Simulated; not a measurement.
# Angle-resolved view of the (111) face of rock-salt YN (12-atom slab), part 3 of 3

How far below the vacuum do the levels of the (111) face of rock-salt YN (12-atom slab) lie, and where along the normal do they sit?

DFT, LDA, plane-wave PAW, default files, scalar-relativistic.

So far, work function, upper face (eV): step 3 (relaxing the atoms) 4.45; step 4 (bands by layer) 4.44.

## (5) A slab without images along the normal

Cutting the Coulomb interaction along the normal removes the images by another route.

File input.yaml:

```yaml
crystal:
  lattice:
    - [3.4485597718, 0.0, 0.0]
    - [1.7242798859, 2.9865403689, 0.0]
    - [0.0, 0.0, 29.4865549456]
  atoms:
    - { symbol: "Y", position: [0.0, 1.0, 0.7516256472] }
    - { symbol: "N", position: [0.6666666667, 0.6666666667, 0.7127979513] }
    - { symbol: "Y", position: [0.3333333333, 0.3333333333, 0.6596755691] }
    - { symbol: "N", position: [0.0, 0.0, 0.616713933] }
    - { symbol: "Y", position: [0.6666666667, 0.6666666667, 0.5671785192] }
    - { symbol: "N", position: [0.3333333333, 0.3333333333, 0.5223982426] }
    - { symbol: "Y", position: [0.0, 1.0, 0.4740718055] }
    - { symbol: "N", position: [0.6666666667, 0.6666666667, 0.428380818] }
    - { symbol: "Y", position: [0.3333333333, 0.3333333333, 0.380634697] }
    - { symbol: "N", position: [0.0, 0.0, 0.332888575] }
    - { symbol: "Y", position: [0.6666666667, 0.6666666667, 0.285142454] }
    - { symbol: "N", position: [0.3333333333, 0.3333333333, 0.237396332] }
  periodic: [true, true, false]
kpoints:
  mp_grid: { grid: [12, 12, 1] }
scf:
  occupations: { method: fermi_dirac, width: 0.02 }
  n_extra_bands: 11
hamiltonian:
  xc: lda
  pseudopotentials: { kind: paw }
output:
  forces: true
  write_potential: true
  volumetric_format: []
  dos:
    projected: true
    de: 0.05
    e_range: [-30, 12]
    method: { smearing: { sigma: 0.12, scheme: gaussian } }
```

The run is started by

```
dft run input.yaml --threads 2 --pin off --max-ram 6144MiB --backend cpu --events-out ev --progress --plain --runs-dir out
```

Run time: 62 s. Hardware: 2 threads of Arm Neoverse V1, shared host; peak memory 0.95 GiB; 2 min of CPU time.

This step gave:

- free energy: -24732.4738 eV
- energy at zero smearing: -24732.4642 eV
- Fermi energy: -6.436 eV
- work function, upper face: 4.446 eV

Maxima picked by a test of local sharpness, so broad peaks and shoulders can be missing; peaks within 0.45 eV of a curve's cut are left out. Valence peaks, by row:

| photon energy (eV) | binding energy (eV) | height (% of the maximum within 13 eV) | main shell | its share (%) |
| --- | --- | --- | --- | --- |
| 21.2 | 3.55 | 100 | N 2p | 68.01 |
| 21.2 | 2.7 | 97.03 | N 2p | 69.36 |
| 21.2 | 0.1 | 50.77 | Y 4d | 67.41 |
| 100 | 22.45 | 20.43 | Y 4p | 85.33 |
| 100 | 13.35 | 40.37 | N 2s | 96.99 |
| 100 | 3.55 | 100 | N 2p | 95.62 |
| 100 | 2.7 | 74.45 | N 2p | 94.91 |
| 100 | 0.1 | 15.79 | N 2p | 64.05 |
| 1487 | 21.4 | 807.7 | Y 4p | 99.31 |
| 1487 | 12.3 | 100 | N 2s | 75.66 |
| 1487 | 3.55 | 58.49 | Y 4d | 73.02 |
| 1487 | 2.65 | 62.64 | Y 4d | 75.19 |
| 1487 | 2.35 | 62.08 | Y 4d | 75.53 |
| 1487 | 0.1 | 58.04 | Y 4d | 75.22 |
| 2150 | 21.35 | 953.9 | Y 4p | 99.45 |
| 2150 | 12.3 | 100 | N 2s | 74.34 |
| 2150 | 3.55 | 49.2 | Y 4d | 67.43 |
| 2150 | 2.65 | 52.5 | Y 4d | 71.72 |
| 2150 | 2.35 | 52.21 | Y 4d | 72.65 |
| 2150 | 0.1 | 49.82 | Y 4d | 67.68 |
| 9252 | 21.25 | 1179 | Y 4p | 99.49 |
| 9252 | 12.25 | 100 | N 2s | 67.82 |
| 9252 | 3.6 | 37.3 | Y 5s | 57.77 |
| 9252 | 2.7 | 31.05 | Y 5s | 40.41 |
| 9252 | 0.15 | 41.36 | Y 5s | 64.16 |

The planar mean, electrostatic potential oscillates, so the rows of the table below give means over windows of 2.5 Å about each position, cut where the curve ends. Its maxima inside the range that stand out by 2 % of the span (Å: eV): 9.4: -3.57, 10.2: -3.70, 12.1: -3.90, 13.0: -4.71, 14.9: -3.82, 15.7: -5.17, 17.6: -3.74, 20.5: -3.35. Its minima: 8.4: -12.9, 9.8: -5.31, 11.3: -13.4, 12.7: -5.73, 14.0: -13.5, 15.4: -5.93, 16.7: -13.6, 19.5: -14.1, 22.2: -15.0.

From the Fermi level. The planar mean, electrostatic potential by z; means over each step:

| z (Å) | planar mean, electrostatic potential (eV) |
| --- | --- |
| 0.0 | 8.43 |
| 2.5 | 8.43 |
| 5.0 | 8.21 |
| 7.5 | -4.74 |
| 10.0 | -6.67 |
| 12.5 | -7.21 |
| 15.0 | -7.56 |
| 17.5 | -8.14 |
| 20.0 | -8.68 |
| 22.5 | -8.16 |
| 25.0 | 3.90 |
| 27.5 | 4.44 |
| 30.0 | 4.45 |
| 32.5 | 4.45 |
| 35.0 | 4.45 |
| 37.5 | 4.45 |
| 40.0 | 4.49 |
| 42.5 | 7.76 |
| 45.0 | 8.43 |
| 47.5 | 8.43 |
| 50.0 | 8.43 |
| 52.5 | 8.43 |

Spectra as before, but with a recipe of its own (widths, and in some runs the light), which changes peak heights and what is resolved: Gaussian 0.15 eV, Lorentzian 0.1 eV plus 0.08 times the binding energy, linear light, analyser at 30°, emission 45° from the normal, Fermi edge at 77 K; some photon energies differ too.

Side by side:

| quantity | this run | base run | difference |
| --- | --- | --- | --- |
| work function, upper face (eV) | 4.446 | 4.4434 | 0.00260 |
| work function, lower face (eV) | 8.426 | 8.4264 | -4.0e-4 |
| DOS at the Fermi level (states/eV/cell) | 12.712 | 12.711 | 4.0e-4 |

The work function move by 0.00 eV at most against the base run, so this change doesn't matter for them.

## (6) Maps in the surface zone

Analysers record intensity over the zone at fixed energy, so the same weights are taken on a square grid of wave vectors.

input.yaml: that of step 5 with these lines changed.

```diff
@@ -18,3 +18,2 @@
     - { symbol: "N", position: [0.3333333333, 0.3333333333, 0.237396332] }
-  periodic: [true, true, false]
 kpoints:
@@ -31,6 +30,21 @@
   volumetric_format: []
-  dos:
-    projected: true
-    de: 0.05
-    e_range: [-30, 12]
-    method: { smearing: { sigma: 0.12, scheme: gaussian } }
+  eigenstates:
+    kpoints:
+      - [0.2842926, 0.0223256, 0.0]
+      - [0.3439349, 0.0521467, 0.0]
+      - [0.4035772, 0.0819678, 0.0]
+      - [0.4632195, 0.111789, 0.0]
+      - [-0.4771382, 0.1416101, 0.0]
+      - [-0.417496, 0.1714313, 0.0]
+      # [... 162 more points ...]
+      - [-0.0596423, -0.0298211, 0.0]
+      - [0.0, 0.0, 0.0]
+    e_range: [-3.0, 1.5]
+    unfold:
+      supercell_matrix: [[1, 0, 0], [0, 1, 0], [0, 0, 1]]
+      layers:
+        axis: 3
+        edges: [0.101741, 0.309016, 0.429121, 0.559901, 0.686235, 0.88728]
+efield:
+  axis: 3
+  dipole_correction: true
```

The job ended after 3.7 min (2 threads; peak memory 1.6 GiB; 7.5 min of CPU time).

This step gave:

```yaml
free_energy: -24732.4737 eV
energy_at_zero_smearing: -24732.4641 eV
fermi_energy: 4.431 eV
work_function_upper_face: 4.443 eV
```

A(k, E = -0.30 eV), top over kx and ky. Zero: Fermi level; centre [0, 0, 0]; axes [1, 0, 0], [0, 1, 0].

Values in eV⁻¹, 12 rows by 16 columns, each cell a mean:
```
1.60 0.43 0.32 0.25 0.23 0.25 0.33 0.44 0.44 0.33 0.25 0.23 0.25 0.32 0.43 1.60
1.33 0.34 0.27 0.22 0.20 0.23 0.36 0.34 0.34 0.36 0.23 0.20 0.22 0.27 0.34 1.33
1.51 0.51 0.37 0.30 0.25 0.27 0.32 0.54 0.54 0.32 0.27 0.25 0.30 0.37 0.51 1.51
0.54 0.43 0.31 0.39 0.41 0.41 0.76 1.70 1.70 0.76 0.41 0.41 0.39 0.31 0.43 0.54
0.28 0.35 0.39 0.45 0.93 1.89 1.63 0.92 0.92 1.63 1.89 0.93 0.45 0.39 0.35 0.28
0.21 0.22 0.27 0.32 0.91 1.80 0.42 0.17 0.17 0.42 1.80 0.91 0.32 0.27 0.22 0.21
0.21 0.22 0.27 0.32 0.91 1.80 0.42 0.17 0.17 0.42 1.80 0.91 0.32 0.27 0.22 0.21
0.28 0.35 0.39 0.45 0.93 1.89 1.63 0.92 0.92 1.63 1.89 0.93 0.45 0.39 0.35 0.28
0.54 0.43 0.31 0.39 0.41 0.41 0.76 1.70 1.70 0.76 0.41 0.41 0.39 0.31 0.43 0.54
1.51 0.51 0.37 0.30 0.25 0.27 0.32 0.54 0.54 0.32 0.27 0.25 0.30 0.37 0.51 1.51
1.33 0.34 0.27 0.22 0.20 0.23 0.36 0.34 0.34 0.36 0.23 0.20 0.22 0.27 0.34 1.33
1.60 0.43 0.32 0.25 0.23 0.25 0.33 0.44 0.44 0.33 0.25 0.23 0.25 0.32 0.43 1.60
```
Columns: kx (Å⁻¹) from -1.30 to 1.30; rows upwards: ky (Å⁻¹) from -1.30 to 1.30.

A(k, E = -0.80 eV), top over kx and ky. Zero: Fermi level; centre [0, 0, 0]; axes [1, 0, 0], [0, 1, 0].

Ten even steps from '0' (0.05 eV⁻¹) to '9' (2.51 eV⁻¹):
```
0000000000000000000000000
0000000000000000000000000
0000000000000000000000000
0000000000000000000000000
0000000000000000000000000
0000000000000000000000000
0000000000000000000000000
0000000000000000000000000
0000000000000000000000000
0000000000011100000000000
0000000000124210000000000
0000000001379731000000000
0000000001399931000000000
0000000001379731000000000
0000000000124210000000000
0000000000011100000000000
0000000000000000000000000
0000000000000000000000000
0000000000000000000000000
0000000000000000000000000
0000000000000000000000000
0000000000000000000000000
0000000000000000000000000
0000000000000000000000000
0000000000000000000000000
```
Columns: kx (Å⁻¹) from -1.30 to 1.30; rows upwards: ky (Å⁻¹) from -1.30 to 1.30.

Levels are drawn here with a half width of 0.1 eV, so heights of A(k,E) don't compare between steps with other widths.

In the map at -0.30 eV the intensity peaks 0.54 Å⁻¹ from the map's centre (the map runs past the first zone), and 13 % of the points pass 30 % of that peak; the grid step of 0.11 Å⁻¹ is coarse against sharp contours.

## (7) Outcome

* work function: 4.44 eV (other face 8.43 eV)
* states held at the top: 0.12 eV at K (98 % in the top region); 0.46 eV at M (99 % in the top region); -0.83 eV at Γ (86 % in the top region); 0.83 eV at K (91 % in the top region)
* Y 4d centre of the filled part above −10 eV, from the plotted curve, layer 1: -2.80 eV
* Y 4d centre of the filled part above −10 eV, from the plotted curve, layer 3: -2.98 eV
* Y 4d centre of the filled part above −10 eV, from the plotted curve, middle: -2.55 eV

The Fermi level of the (111) face of rock-salt YN (12-atom slab) lies 4.44 eV (other face 8.43 eV) below the vacuum. 7 levels of weight over 0.3 between −3.0 and 3.0 eV at the labelled points keep to the outer layers (over 60 % in the top region, under 6 % in the middle), as surface states do; of these the nearest to the zero is at 0.12 eV (K), an empty state that only inverse or two-photon photoemission would see. At 21.2 eV the valence spectrum has its highest listed peaks within 10.4 eV at 0.1 eV (Y 4d), 2.4 eV (N 2p), 2.7 eV (N 2p) and 3.5 eV (N 2p). At 1486.7 eV the valence spectrum has its highest listed peaks within 13 eV at 0.1 eV (Y 4d), 2.4 eV (Y 4d), 2.6 eV (Y 4d), 3.5 eV (Y 4d) and 12.2 eV (N 2s), and the deeper Y 4p line at 21.2 eV is higher still (without the spin–orbit splitting that a measurement shows). The shell named is the one with most of the intensity, cross sections included, not always the one with most states there. With Coulomb interaction cut along the normal, the work function stays within 0.02 eV. The program warns of density or levels in the vacuum in some of these runs, so vacuum levels and energy differences can be a little off.

[Logs are printed without paths, hosts, clocks, repeated set-up lines and the standing remarks that a program may print on its own settings, such as how far it seeks lower states.]

[Hosts, paths, dates, database ids (printed as entryN), source tags and the programs' standing remarks are cut or masked in the printed files.]

[Maps of the electrostatic potential energy from the program leave out the sawtooth potential of an applied field or a dipole correction, so their vacuum need not be flat; work functions include it.]
